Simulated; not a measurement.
## In_i (4-fold void) in In2O3 (R-3c), charge +1

Aim: the structure, spin and electronic states of In_i (4-fold void) in In2O3 (R-3c) with charge +1. The model is a cell of 80 host atoms with 1 In put in.

Main program and level: unnamed code; plane-wave PAW DFT, r2SCAN; relaxation and single points of a defect supercell at fixed charge in a uniform background.

**1. Set-up**

The cell holds 81 atoms: 33 In and 48 O. Its edges and angles: a = 11.607 Å, b = 11.607 Å, c = 11.607 Å, α = 56.7°, β = 56.7°, γ = 56.7°. It derives from In2O3 (space group R-3c). Nearest the centre at fractional (0.233, 0.310, 0.176): In81 at 0.00 Å, O9 at 1.93 Å, O5 at 1.93 Å, O6 at 1.93 Å, In3 at 1.93 Å, In1 at 2.49 Å, In24 at 2.53 Å, In12 at 2.69 Å. The cell carries charge +1.

Structure file:

```xyz
81
Lattice="5.5087 3.1804 9.7090 -5.5087 3.1804 9.7090 0.0000 -6.3609 9.7090" Properties=species:S:1:pos:R:3 pbc="T T T"
In    0.0000    0.0000    9.3634
In    0.0000    0.0000   12.4819
In    0.0000    0.0000    5.2001
In    0.0000    0.0000    2.0816
O    -1.9374   -0.1753    6.0681
O     0.8169    1.7655    6.0681
O     1.1205   -1.5902    6.0681
O     1.9374    0.1753    8.4954
O    -1.1205    1.5902    8.4954
O    -0.8169   -1.7655    8.4954
In    0.0000   -3.1804   14.2179
In    0.0000   -3.1804   17.3364
In    0.0000   -3.1804   10.0546
In    0.0000   -3.1804    6.9361
O    -1.9374   -3.3557   10.9226
O     0.8169   -1.4149   10.9226
O     1.1205   -4.7707   10.9226
O     1.9374   -3.0052   13.3499
O    -1.1205   -1.5902   13.3499
O    -0.8169   -4.9460   13.3499
In   -2.7543    1.5902   14.2179
In   -2.7543    1.5902   17.3364
In   -2.7543    1.5902   10.0546
In   -2.7543    1.5902    6.9361
O    -4.6918    1.4149   10.9226
O    -1.9374    3.3557   10.9226
O    -1.6338    0.0000   10.9226
O    -0.8169    1.7655   13.3499
O    -3.8749    3.1804   13.3499
O    -3.5713   -0.1753   13.3499
In   -2.7543   -1.5902   19.0724
In   -2.7543   -1.5902   22.1909
In   -2.7543   -1.5902   14.9091
In   -2.7543   -1.5902   11.7906
O    -4.6918   -1.7655   15.7771
O    -1.9374    0.1753   15.7771
O    -1.6338   -3.1804   15.7771
O    -0.8169   -1.4149   18.2044
O    -3.8749    0.0000   18.2044
O    -3.5713   -3.3557   18.2044
In    2.7543    1.5902   14.2179
In    2.7543    1.5902   17.3364
In    2.7543    1.5902   10.0546
In    2.7543    1.5902    6.9361
O     0.8169    1.4149   10.9226
O     3.5713    3.3557   10.9226
O     3.8749    0.0000   10.9226
O     4.6918    1.7655   13.3499
O     1.6338    3.1804   13.3499
O     1.9374   -0.1753   13.3499
In    2.7543   -1.5902   19.0724
In    2.7543   -1.5902   22.1909
In    2.7543   -1.5902   14.9091
In    2.7543   -1.5902   11.7906
O     0.8169   -1.7655   15.7771
O     3.5713    0.1753   15.7771
O     3.8749   -3.1804   15.7771
O     4.6918   -1.4149   18.2044
O     1.6338    0.0000   18.2044
O     1.9374   -3.3557   18.2044
In    0.0000    3.1804   19.0724
In    0.0000    3.1804   22.1909
In    0.0000    3.1804   14.9091
In    0.0000    3.1804   11.7906
O    -1.9374    3.0052   15.7771
O     0.8169    4.9460   15.7771
O     1.1205    1.5902   15.7771
O     1.9374    3.3557   18.2044
O    -1.1205    4.7707   18.2044
O    -0.8169    1.4149   18.2044
In    0.0000    0.0000   23.9269
In    0.0000    0.0000   27.0454
In    0.0000    0.0000   19.7636
In    0.0000    0.0000   16.6451
O    -1.9374   -0.1753   20.6316
O     0.8169    1.7655   20.6316
O     1.1205   -1.5902   20.6316
O     1.9374    0.1753   23.0589
O    -1.1205    1.5902   23.0589
O    -0.8169   -1.7655   23.0589
In   -0.4264    0.6048    6.9855
```

The host's dielectric constants go in as inputs: (5.22, 5.22, 4.98) for the electrons alone, (12.14, 12.14, 15.15) with the ions, computed on the host (DFPT, PBEsol, on the r2SCAN cell), and a cell off the functional's own equilibrium shifts the ionic part.

The cell's shortest repeat is 11.0 Å.

**2. Relaxing the atoms, r2SCAN**

Each atom starts 0.05 Å or so off its site in a random direction. Forces are taken at one point at (¼, ¼, ¼). The cell holds 1 electron fewer than the neutral one, with a uniform background that keeps it neutral on the whole.

qp1.relax/input.yaml

```yaml
crystal:
  lattice:
    - [2.75434774, 1.59022343, 4.85449674]
    - [-2.75434774, 1.59022343, 4.85449674]
    - [0.0, -3.1804468, 4.85449676]
  atoms:
    - { symbol: In, position: [0.64293421, 0.64293421, 0.64293421] }
    - { symbol: In, position: [0.85706579, 0.85706579, 0.85706579] }
    - { symbol: In, position: [0.35706579, 0.35706579, 0.35706579] }
    - { symbol: In, position: [0.14293421, 0.14293421, 0.14293421] }
    - { symbol: O, position: [0.04658888, 0.75, 0.45341112] }
    - { symbol: O, position: [0.75, 0.45341112, 0.04658888] }
    - { symbol: O, position: [0.45341112, 0.04658888, 0.75] }
    - { symbol: O, position: [0.95341112, 0.25, 0.54658888] }
    - { symbol: O, position: [0.54658888, 0.95341112, 0.25] }
    - { symbol: O, position: [0.25, 0.54658888, 0.95341112] }
  supercell: [2, 2, 2]
  defects:
    - { interstitial: { symbol: In, position: [0.232823, 0.310221, 0.176441] } }
total_charge: 1
basis:
  ecutwfc: 500
  xc_grid: 2
hamiltonian:
  xc: r2scan
  pseudopotentials: { kind: paw, paw: { folder: soft_1 } }
kpoints:
  mp_grid: { grid: [1, 1, 1], shift: [0.25, 0.25, 0.25] }
scf:
  occupations: { method: fixed }
  max_iter: 100
output:
  forces: true
  charged_corrections:
    epsilon: [5.22, 5.22, 4.98]
    static_epsilon: [12.14, 12.14, 15.15]
relax:
  f_tol: 0.02
  max_steps: 80
  random_displacement: { amplitude: 0.05, seed: 7374 }
checkpoint:
  write: "../qp1.relax.run"
  compress: false
  write_wavefunctions: true
  write_every: 100000
```

On the command line:

```console
dft run input.yaml --threads 4 --pin off --max-ram 15073MiB --backend cpu --events-out ev --progress --plain --runs-dir out
```

Numbers of over 12 decimals in the logs are rounded to 6 here.

Log:

```text
[... repeated set-up lines and file paths are left out, and long positions are rounded to six places ...]
Engine: dft, aarch64-unknown-linux-gnu
Pseudopotentials: kind: paw
Pseudopotential: In, paw, valence charge 13, recommended cutoff 500 eV (meta_gga), soft_1/In.paw
Pseudopotential: O, paw, valence charge 6, recommended cutoff 500 eV (meta_gga), soft_1/O.paw
Functional definition: r2SCAN
  parameter k0 = 0.174
  parameter k1 = 0.065
  parameter a1 = 4.9479
  exchange = r2scan_x(k0 = k0, k1 = k1, a1 = a1)
  correlation = r2scan_c
Crystal: 81 atoms, lattice volume = 1020.616 Å³
Basis set: ecut = 500 eV, 25859 PW (Γ), exchange–correlation on 180×180×180 points (8 copies of the dense FFT grid, shifted against one another)
Bands: 439, of which v1, the nominal top of the filled ones, is band 358 counted from 1 (357 counted from 0)
Symmetry: 1 space group operations
k-points: 1
Non-local potential: In, projectors of the file, l = 0: 2, l = 1: 2, l = 2: 2, l = 3: 1
Non-local potential: O, projectors of the file, l = 0: 2, l = 1: 2, l = 2: 1
PAW form: soft (Blöchl's): semilocal exchange-correlation on the pseudo side does not see the compensation charge
PAW frozen core: In, regenerated for the run's functional (the file was generated under x = pbe(κ = 0.804, μ = 0.219515), c = pbe(β = 0.066725))
PAW frozen core: O, regenerated for the run's functional (the file was generated under x = pbe(κ = 0.804, μ = 0.219515), c = pbe(β = 0.066725))
PAW one-centre angular grid: In, 590 points (default); XC on 160 Gauss nodes
PAW one-centre angular grid: O, 302 points (default); XC on 160 Gauss nodes
Initial density: superposition of atomic densities (chi_scale 0.1, normalization cell, long waves kept (reshape's long-wave potential 0.40 eV rms))
Initial wavefunctions: pseudopotential atomic-orbital guess
Functional: x = r2scan, c = r2scan; τ floored in thin density (d = 2e-4 eV/Å³)
SCF iter   1: F=—  HF=-212506.665338 eV  |F-HF|=—  |Δ(HF+E_count)|=         —  Δρ=7.61e-2  dr2=4.71e1  dr2_τ=4.09e0  ethr=3.10e-3  ⟨swp⟩=5.0  Hψ=1511  notcnv=0  defer=79
preconditioner: auto → Resta (q_TF=auto, 2.572 Å⁻¹)  ε∞=4.0  [insulator: Δε(μ)=1.738 eV  Ē_g=17.941 eV  n_scr=294 (ndim 8)  ℏωp=31.1 eV  f_vac=0.000  ε∞_Penn≈4.0]
SCF iter   2: F=—  HF=-212500.020430 eV  |F-HF|=—  |Δ(HF+E_count)|=    6.64e0  Δρ=3.85e-2  dr2=1.06e1  dr2_τ=4.97e-1  ethr=3.10e-3  ⟨swp⟩=3.0  Hψ=842  notcnv=0  defer=79
SCF iter   3: F=—  HF=-212499.317021 eV  |F-HF|=—  |Δ(HF+E_count)|=   7.03e-1  Δρ=8.79e-3  dr2=8.96e-1  dr2_τ=8.03e-2  ethr=1.49e-3  ⟨swp⟩=2.0  Hψ=671  notcnv=0  defer=78
SCF iter   4: F=—  HF=-212499.271144 eV  |F-HF|=—  |Δ(HF+E_count)|=   4.59e-2  Δρ=4.27e-3  dr2=1.45e-1  dr2_τ=1.90e-2  ethr=1.25e-4  ⟨swp⟩=3.0  Hψ=840  notcnv=0  defer=79
SCF iter   5: F=—  HF=-212499.269518 eV  |F-HF|=—  |Δ(HF+E_count)|=   1.63e-3  Δρ=1.39e-3  dr2=1.67e-2  dr2_τ=1.59e-3  ethr=2.03e-5  ⟨swp⟩=3.0  Hψ=725  notcnv=0  defer=79
SCF iter   6: F=—  HF=-212499.271603 eV  |F-HF|=—  |Δ(HF+E_count)|=   2.08e-3  Δρ=7.73e-4  dr2=5.46e-3  dr2_τ=5.78e-4  ethr=2.33e-6  ⟨swp⟩=2.0  Hψ=721  notcnv=0  defer=79
SCF iter   7: F=—  HF=-212499.272374 eV  |F-HF|=—  |Δ(HF+E_count)|=   7.71e-4  Δρ=1.30e-4  dr2=1.74e-4  dr2_τ=1.26e-5  ethr=7.62e-7  ⟨swp⟩=2.0  Hψ=797  notcnv=0  defer=79
SCF iter   8: F=—  HF=-212499.272435 eV  |F-HF|=—  |Δ(HF+E_count)|=   6.15e-5  Δρ=8.62e-5  dr2=6.80e-5  dr2_τ=7.07e-6  ethr=2.44e-8  ⟨swp⟩=2.0  Hψ=721  notcnv=0  defer=79
SCF iter   9: F=-212499.272427 eV  HF=-212499.272427 eV  |F-HF|=6.61e-7  |Δ(HF+E_count)|=   7.65e-6  Δρ=2.10e-5  dr2=4.64e-6  dr2_τ=3.78e-7  ethr=1.40e-9  ⟨swp⟩=3.0  Hψ=1667  notcnv=0
SCF 1 converged in 9 iterations: F = -212499.272427 eV  dr2 = 4.64e-6
  greatest PAW one-centre occupation: 0.993 electrons in one spin orbital (limit 2), on the In atom at site 2 (counted from 0), in its partial waves of l = 2
relax step   1: F+E_penalty+E_count = -212499.27242679 eV  Δ(F+E_penalty+E_count) = +0.000e0 eV  max|allowed force component| = 3.133e1 eV/Å  Δτ_max = 0.0000 Å  (9 SCF iters, dr2 threshold 1.00e-5 eV, accepted)
[... the SCF cycles and remarks between the steps are left out from here to the last step ...]
relax step   2: F+E_penalty+E_count = -212506.71002510 eV  Δ(F+E_penalty+E_count) = -7.438e0 eV  max|allowed force component| = 1.032e1 eV/Å  Δτ_max = 0.1949 Å  (6 SCF iters, dr2 threshold 1.00e-4 eV, accepted)
relax step   3: F+E_penalty+E_count = -212511.44908595 eV  Δ(F+E_penalty+E_count) = -4.739e0 eV  max|allowed force component| = 3.748e0 eV/Å  Δτ_max = 0.1949 Å  (6 SCF iters, dr2 threshold 1.00e-4 eV, accepted)
relax step   4: F+E_penalty+E_count = -212512.97502152 eV  Δ(F+E_penalty+E_count) = -1.526e0 eV  max|allowed force component| = 1.201e0 eV/Å  Δτ_max = 0.1949 Å  (6 SCF iters, dr2 threshold 1.00e-4 eV, accepted)
relax step   5: F+E_penalty+E_count = -212513.77347325 eV  Δ(F+E_penalty+E_count) = -7.985e-1 eV  max|allowed force component| = 7.729e-1 eV/Å  Δτ_max = 0.1997 Å  (7 SCF iters, dr2 threshold 1.00e-4 eV, accepted)
relax step   6: F+E_penalty+E_count = -212514.22998727 eV  Δ(F+E_penalty+E_count) = -4.565e-1 eV  max|allowed force component| = 1.242e-1 eV/Å  Δτ_max = 0.2000 Å  (6 SCF iters, dr2 threshold 6.14e-5 eV, accepted)
relax step   7: F+E_penalty+E_count = -212514.24344766 eV  Δ(F+E_penalty+E_count) = -1.346e-2 eV  max|allowed force component| = 4.052e-3 eV/Å  Δτ_max = 0.0370 Å  (8 SCF iters, dr2 threshold 9.65e-7 eV, accepted)
iter 1 solved again at ethr=4.52e-12 eV; its pass at ethr=3.10e-3 eV (dr2=3.24e-8 eV) is discarded
SCF iter   1: F=—  HF=-212514.243448 eV  |F-HF|=—  |Δ(HF+E_count)|=         —  Δρ=1.87e-6  dr2=3.24e-8  dr2_τ=1.60e-9  ethr=4.52e-12  ⟨swp⟩=2.0  Hψ=1464  notcnv=0  defer=72
SCF iter   2: F=-212514.243448 eV  HF=-212514.243448 eV  |F-HF|=2.59e-9  |Δ(HF+E_count)|=   3.96e-9  Δρ=1.05e-6  dr2=1.13e-8  dr2_τ=4.14e-10  ethr=4.52e-12  ⟨swp⟩=3.0  Hψ=1111  notcnv=0
SCF 8 converged in 2 iterations: F = -212514.243448 eV  dr2 = 1.13e-8
relax step   8: F+E_penalty+E_count = -212514.24344766 eV  Δ(F+E_penalty+E_count) = -4.831e-9 eV  max|allowed force component| = 4.046e-3 eV/Å  Δτ_max = 0.0000 Å  (2 SCF iters, accepted)
NSCF: frozen V_eff on 1 k-points
the band table was solved once a step of the walk had ended and its energy, with any forces and stress, was formed, with the checks that follow a solve (1695 applications of the Hamiltonian). They found nothing against the state; [...]
iter 1 solved again at ethr=1.59e-12 eV; its pass at ethr=3.10e-3 eV (dr2=1.14e-8 eV) is discarded
SCF iter   1: F=—  HF=-212514.243448 eV  |F-HF|=—  |Δ(HF+E_count)|=         —  Δρ=1.05e-6  dr2=1.13e-8  dr2_τ=4.15e-10  ethr=1.59e-12  ⟨swp⟩=2.0  Hψ=1572  notcnv=0
SCF iter   2: F=-212514.243448 eV  HF=-212514.243448 eV  |F-HF|=1.57e-9  |Δ(HF+E_count)|=   1.98e-9  Δρ=6.50e-7  dr2=4.64e-9  dr2_τ=1.31e-10  ethr=1.57e-12  ⟨swp⟩=3.0  Hψ=806  notcnv=0
SCF 9 converged in 2 iterations: F = -212514.243448 eV  dr2 = 4.64e-9
NSCF: frozen V_eff on 1 k-points
the band table was solved once a step of the walk had ended and its energy, with any forces and stress, was formed, with the checks that follow a solve (1203 applications of the Hamiltonian). They found nothing against the state; [...]
SCF converged after 2 iterations
Free energy (F): -212514.243448 eV
Harris-Foulkes:  -212514.243448 eV  (|F-HF|=1.57e-9)
Internal energy: -212514.243448 eV  (E = F + TS)
E sigma→0 (E₀):  -212514.243448 eV
Fermi energy:    10.908170 eV
--- Per-component energies (eV) ---
  E_band       = -13.544789
  E_kinetic    = 15437.124605
  E_local      = -45484.591906  (includes V_loc(G=0)·N_el)
  E_nonlocal   = 13384.991575
  E_hartree    = 17969.642045
  E_xc         = -7700.991333
  E_vxc        = -7950.149603  (∫ρ·V_xc dr)
  E_paw        = -147843.948056  (= ΣΔE_a)
  E_vpaw       = -11852.253829  (= ΣTr[D̂ρ^β])
  E_aug_tail   = 0.009139  (compensation charges beyond the density's cutoff)
  E_vtau       = 512.041039  (kinetic-family band-sum trace: ∫τ·v_τ [+ j·A + Jᵃ·Aᵃ] dr)
  E_ewald      = -58306.809478
  E_core_change = 30.329962  (= ΣΔE_core)
  E_smearing   = -0.000000  (= −TS)
  E_closure    = 0.000000  (closes the sum)
  E_deformation_potential = 18.089401  (in the stress; not in F)
  Σ components = -212514.243448   (vs F -212514.243448, Δ=0.00e0)
--- Forces (eV/Å), atoms counted from 1 ---
  atom   1  In    -0.00011795    -0.00071596    -0.00241450
  atom   2  In    -0.00035089     0.00183338     0.00234804
  atom   3  In    -0.00180011     0.00148925     0.00269925
  [... 1 atom left out ...]
  atom   5  O      0.00095469     0.00064679    -0.00218813
  atom   6  O     -0.00117537    -0.00076840     0.00127837
  [... 1 atom left out ...]
  atom   8  O      0.00099410    -0.00099139     0.00311362
  atom   9  O     -0.00404153    -0.00103922    -0.00026421
  atom  10  O     -0.00107040    -0.00244492     0.00287116
  [... 1 atom left out ...]
  atom  12  In    -0.00203981    -0.00221749    -0.00304298
  [... 11 atoms left out ...]
  atom  24  In     0.00157027    -0.00395299     0.00272385
  [... 56 atoms left out ...]
  atom  81  In     0.00212593    -0.00282169     0.00040752
  max |Σ_I F_I| component: 2.57e-4 eV/Å
--- Charged-cell corrections in eV (Makov–Payne, q = +1.000 e, ε = [12.140, 12.140, 15.150]) ---
  F (periodic)     = -212514.243448  (uncorrected; the corrections below are reported, never added to it)
  E_corr1          = +0.158000  (monopole, q²α_M/2ε̄L, of the cell on which ε is isotropic)
  F Makov-Payne    = -212514.085448  (F + E_corr1; no measured alignment; for a localised charge, not one spread in a band: unchecked)
  no potential alignment in this run, which stands beside a crystal: run the host's input off dft write-host-input, and read the two finished runs by dft place-levels (neither reads a slab, a wire or a sheet, whose cell leaves a vacuum)
--- Band table (eV) ---
  k-point 0: bands = ["-9.8128", "-9.5166", "-9.4040", "-9.3447", [... 431 left out ...] "20.0708", "20.1679", "20.1683", "20.2976"]
--- Relaxed structure (8 steps of the walk, 8 accepted, 0 SCFs on fresh bases) ---
  F+E_penalty+E_count = -212514.24344766 eV   max|allowed force component| = 4.046e-3 eV/Å
  atoms:
    - { symbol: In, position: [0.340883, 0.341590, 0.340847] }
    - { symbol: In, position: [0.439524, 0.440311, 0.439651] }
    - { symbol: In, position: [0.158488, 0.159170, 0.158551] }
    [... 1 atom left out ...]
    - { symbol: O, position: [0.041004, 0.363632, 0.216555] }
    - { symbol: O, position: [0.362769, 0.217368, 0.040959] }
    [... 1 atom left out ...]
    - { symbol: O, position: [0.458304, 0.137387, 0.282571] }
    - { symbol: O, position: [0.282854, 0.459103, 0.136498] }
    - { symbol: O, position: [0.136607, 0.283510, 0.458197] }
    [... 1 atom left out ...]
    - { symbol: In, position: [0.431499, 0.435649, 0.922400] }
    [... 11 atoms left out ...]
    - { symbol: In, position: [0.064500, 0.577741, 0.067836] }
    [... 56 atoms left out ...]
    - { symbol: In, position: [0.249655, 0.250607, 0.249488] }
```

The job ended after 5.9 min (4 threads of Arm Neoverse V2, shared host; peak memory 3.8 GiB).

Step by step:

```
step  energy less that of the first step (eV)  largest force component (eV/Å)
   1                                   0.0000                         31.3303
   2                                  -7.4376                         10.3174
   3                                 -12.1767                          3.7478
   4                                 -13.7026                          1.2011
   5                                 -14.5010                          0.7729
   6                                 -14.9576                          0.1242
   7                                 -14.9710                          0.0041
   8                                 -14.9710                          0.0040
```

The atoms that moved most (Å, from the sites as typed, ahead of the random displacement, the mean shift of all atoms taken out):

```
atom      dx      dy      dz  length
In81   0.420  -0.596   0.292   0.786
 In3  -0.005   0.007  -0.578   0.578
 In1  -0.005   0.007   0.571   0.571
 In4  -0.005   0.007  -0.335   0.335
 In2  -0.005   0.006   0.328   0.328
 O48  -0.130   0.008  -0.241   0.273
 O20   0.058   0.114  -0.241   0.273
 O27  -0.067   0.115   0.234   0.269
```

The largest force component ends at 0.0040 eV/Å, within the tolerance of 0.02 eV/Å. The energy fell by 14.97 eV, counted from the randomly displaced start.

Neighbours of In81 at the end:

```
atom  distance (Å)
  O9         2.169
  O5         2.170
  O6         2.170
 O10         2.170
  O8         2.170
  O7         2.171
 In3         2.656
 In1         2.656
```

(Continued in part 2 of 2.)

[Logs are printed without paths, hosts, clocks, repeated set-up lines and the standing remarks that a program may print on its own settings, such as how far it seeks lower states.]

[Hosts, paths, dates, database ids (printed as entryN), source tags and the programs' standing remarks are cut or masked in the printed files.]

[A defect's name tells the site on which it was built; relaxed atoms can leave that site.]

[For some hosts the program warned that the k-mesh of the response run may be too coarse for force constants and the static dielectric constant; such warnings are not shown here.]
